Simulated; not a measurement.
# Mg_i (void) (+2) in a 72-atom cell of GaN (P6_3mc), part 2 of 2

One charge state (+2) of a interstitial in GaN (P6_3mc), run in a cell of 72 host atoms with 1 Mg put in.

Plane-wave PAW DFT, r2SCAN; relaxation and single points of a defect supercell at fixed charge in a uniform background.

So far: Starting point; Relaxing the atoms, r2SCAN.

## (3) Single point on the relaxed structure

Level of this step: plane-wave PAW DFT, r2SCAN; single point of a charged defect supercell on the structure relaxed with r2SCAN; PAW set soft_1.

Defect states can disperse in a cell of this size, so the energy is taken again at a 2×2×2 shifted mesh, on the relaxed structure. This run also reports how far each state near the gap is spread.

The sampling is now a 2×2×2 shifted mesh.

Contents of qp2.point/input.yaml:

```yaml
crystal:
  checkpoint: "../qp2.relax.run"
  host: checkpoint
total_charge: 2
basis:
  ecutwfc: 500
  xc_grid: 2
hamiltonian:
  xc: r2scan
  pseudopotentials: { kind: paw, paw: { folder: soft_1 } }
kpoints:
  mp_grid: { grid: [2, 2, 2], shift: [0.5, 0.5, 0.5] }
scf:
  occupations: { method: fermi_dirac, width: 0.01 }
  max_iter: 80
output:
  forces: true
  eigenvalues: true
  charged_corrections:
    epsilon: [5.83, 5.83, 6.02]
    static_epsilon: [10.1, 10.1, 11.19]
    defect_position: [0.666667, 0.666667, 0.09375]
  eigenstates: { localisation: true }
  populations: true
checkpoint:
  read: "../qp2.relax.run"
  write: "../qp2.point.run"
  compress: false
  write_wavefunctions: false
  write_every: 100000
```

Started as:

```
> dft run input.yaml --threads 4 --pin off --max-ram 15073MiB --backend cpu --events-out ev --progress --plain --runs-dir out
```

Numbers of over 12 decimals in the logs are rounded to 6 here.

The program printed:

```text
[...]
crystal.checkpoint: the structure is that of <dir>, a `relax` run, at its step 7: its result, under r2scan at a charge of 2 e; 73 atoms read, 0 with a starting moment; crystal.structure_sha256 for this input is
[...]
Crystal: 73 atoms, lattice volume = 818.845 Å³
Basis set: ecut = 500 eV, 20899 PW (Γ), exchange–correlation on 144×144×160 points (8 copies of the dense FFT grid, shifted against one another)
Bands: 401, of which v1, the nominal top of the filled ones, is band 328 counted from 1 (327 counted from 0)
Symmetry: 1 space group operations
[...]
k-points: 4 of 8 (time reversal used)
[...]
Stability of the state it starts from, as read at its close in the unpolarized treatment: not read negative (Ritz values of 1 − χ₀K, real part plus size of imaginary part, from 1.0 to 1.4, by its mixing steps under no symmetry)
[...]
SCF iter   7: F=-152296.252566 eV  HF=-152296.252566 eV  |F-HF|=4.65e-8  |Δ(HF+E_count)|=   8.47e-8  Δρ=2.55e-6  dr2=4.66e-8  dr2_τ=5.55e-9  ethr=1.52e-11  ⟨swp⟩=4.0  Hψ=5555  notcnv=0
SCF 1 converged in 7 iterations: F = -152296.252566 eV  dr2 = 4.66e-8
[...]
SCF converged after 7 iterations
Free energy (F): -152296.252566 eV
[...]
Internal energy: -152296.252566 eV  (E = F + TS)
E sigma→0 (E₀):  -152296.252566 eV
Fermi energy:    11.198306 eV
[...]
--- Forces (eV/Å), atoms counted from 1 ---
  atom   1  Ga    -0.00824414     0.00275981     0.00366841
  atom   2  Ga     0.00898610    -0.00847621     0.00652751
  [... 33 atoms left out ...]
  atom  36  N      0.03540028     0.01107385    -0.03479828
  [... 1 atom left out ...]
  atom  38  Ga     0.02724723     0.01097548     0.00148390
  atom  39  N      0.00120374     0.00456774     0.00606078
  [... 7 atoms left out ...]
  atom  47  N      0.02860394    -0.01306661     0.01717365
  [... 12 atoms left out ...]
  atom  60  N     -0.02338875     0.01762858    -0.02418197
  [... 1 atom left out ...]
  atom  62  Ga    -0.00122270    -0.00108062    -0.00270680
  [... 5 atoms left out ...]
  atom  68  N      0.00655861    -0.03642391    -0.03389077
  [... 1 atom left out ...]
  atom  70  Ga     0.00082961    -0.03320569     0.00239559
  atom  71  N     -0.00213617     0.00085665     0.00551755
  [... 1 atom left out ...]
  atom  73  Mg    -0.03084886     0.01823338     0.01406982
  max |Σ_I F_I| component: 1.40e-3 eV/Å
[...]
F Makov-Payne    = n/a  (the rows are of the electrons' constant alone; dft place-levels tells what screens the charge)
[...]
--- Band table (eV) ---
[...]
[... further k-points left out ...]
--- Löwdin populations: 73 sites ---
  site symbol       q [e]
     0     Ga     12.1275
     1     Ga     12.1283
  [... 33 atoms left out ...]
    35      N      5.9066
  [... 1 atom left out ...]
    37     Ga     12.2442
    38      N      5.8429
  [... 7 atoms left out ...]
    46      N      5.8420
  [... 12 atoms left out ...]
    59      N      5.9068
  [... 1 atom left out ...]
    61     Ga     12.2449
  [... 5 atoms left out ...]
    67      N      5.9066
  [... 1 atom left out ...]
    69     Ga     12.2442
    70      N      5.8430
  [... 1 atom left out ...]
    72     Mg      8.2626
  spilling = 0.001799 (of n_electrons = 656.000000)
```

The job ended after 2.9 min (4 threads of Arm Neoverse V1, shared host; peak memory 7.3 GiB).

Reading the cycles: dr2 is the Hartree energy of the density residual (eV), the measure of convergence; HF is the Harris–Foulkes estimate of the energy, which meets the free energy F at convergence.

Under r2SCAN at a 2×2×2 shifted mesh the largest force component on this structure is 0.04 eV/Å.

From eigenstates.tsv, first k-point; energies on the run's zero. The participation number counts the atoms that a state is spread over, of 73; bands count from 0.

```tsv
spin	band	energy (eV)	occupation	participation	largest share on	share
both	322	9.007	2.00	39.6	N51	0.05
both	323	9.056	2.00	40.8	N59	0.05
both	324	9.074	2.00	45.3	N51	0.04
both	325	9.114	2.00	41.5	N59	0.04
both	326	9.323	2.00	45.4	N3	0.04
both	327	9.380	2.00	40.4	N3	0.04
both	328	13.441	0.00	66.6	N36	0.02
both	329	14.168	0.00	55.1	Ga38	0.03
both	330	14.261	0.00	59.9	N60	0.03
both	331	14.458	0.00	60.3	Ga33	0.03
both	332	14.536	0.00	65.6	Ga62	0.03
```

Under r2SCAN at the first k-point of a 2×2×2 shifted mesh, the highest filled state is spread over 40 of 73 atoms, and the lowest empty one, 4.06 eV above it, is spread over 67 of 73 atoms.

Valence electrons by atom (Löwdin), nearest atoms first, with the excess over far atoms of the same element, which can also hold differences between inequivalent host sites (the log counts sites from 0):

```tsv
atom	distance from the centre (Å)	electrons	excess
Mg73	0.04	8.263	-
N68	2.04	5.907	0.101
N36	2.05	5.907	0.101
N60	2.05	5.907	0.102
Ga70	2.32	12.244	0.119
Ga62	2.32	12.245	0.120
Ga38	2.32	12.244	0.119
N71	2.38	5.843	0.038
```

From the caveats of place-levels on the r2SCAN run of this state at a 2×2×2 shifted mesh, each cut to its opening words:

- charge +2: it parts from the run at its places by a charge that spreads by about 3.1 Å along one vector (1.4 Å or more is wide), by its potential at epsilon [5.83, 5.83, [...]
- charge +2: its displacements don't fall off away from the defect: farther atoms stand 0.025 Å off the host's places

## (4) Summary of results

| Property | Result |
| --- | --- |
| charge | +2 |
| total moment | none, the run has no spin polarisation |
| energy gained in the first finished relaxation of this state as set up | 5.25 eV, from the start as set up |
| largest displacement from the places given at the start | 0.24 Å |
| neighbours of Mg73 | N 2.03, N 2.03, N 2.03, Ga 2.34, Ga 2.34, Ga 2.34 Å |
| highest filled state at the first k-point | spread over 40 of 73 atoms |
| lowest empty state at the first k-point | 4.06 eV above it, spread over 67 of 73 atoms |

At charge +2 the cell relaxes by 5.25 eV from its start (a figure that depends in part on that start) in its first finished relaxation; after the last one (r2SCAN) atoms stand up to 0.24 Å from the places given at the start; at the first k-point the highest filled state is spread over 40 of 73 atoms and the lowest empty one lies 4.06 eV above it. place-levels (r2SCAN) holds charge +2 at 0 μB, and puts (+2/+1) at 2.37 eV (with band filling) (no change of the lowest state) above the valence top, with a gap of 2.35 eV. The energy fell by 5.249 eV from the randomly displaced start; against the sites as typed, Ga70 ends farthest off, by 0.24 Å, once the mean shift is taken out. Against a neutral run at the same places, place-levels reads the difference in charge as wide (3.11 Å where it is widest against the cell, wide from 1.43 Å); the carrier so read can be that of either run. Keep in mind: r2SCAN makes the gap too small and tends to spread out bound carriers.

[Logs are printed without paths, hosts, clocks, repeated set-up lines and the standing remarks that a program may print on its own settings, such as how far it seeks lower states.]

[Hosts, paths, dates, database ids (printed as entryN), source tags and the programs' standing remarks are cut or masked in the printed files.]

[A defect's name tells the site on which it was built; relaxed atoms can leave that site.]

[For some hosts the program warned that the k-mesh of the response run may be too coarse for force constants and the static dielectric constant; such warnings are not shown here.]
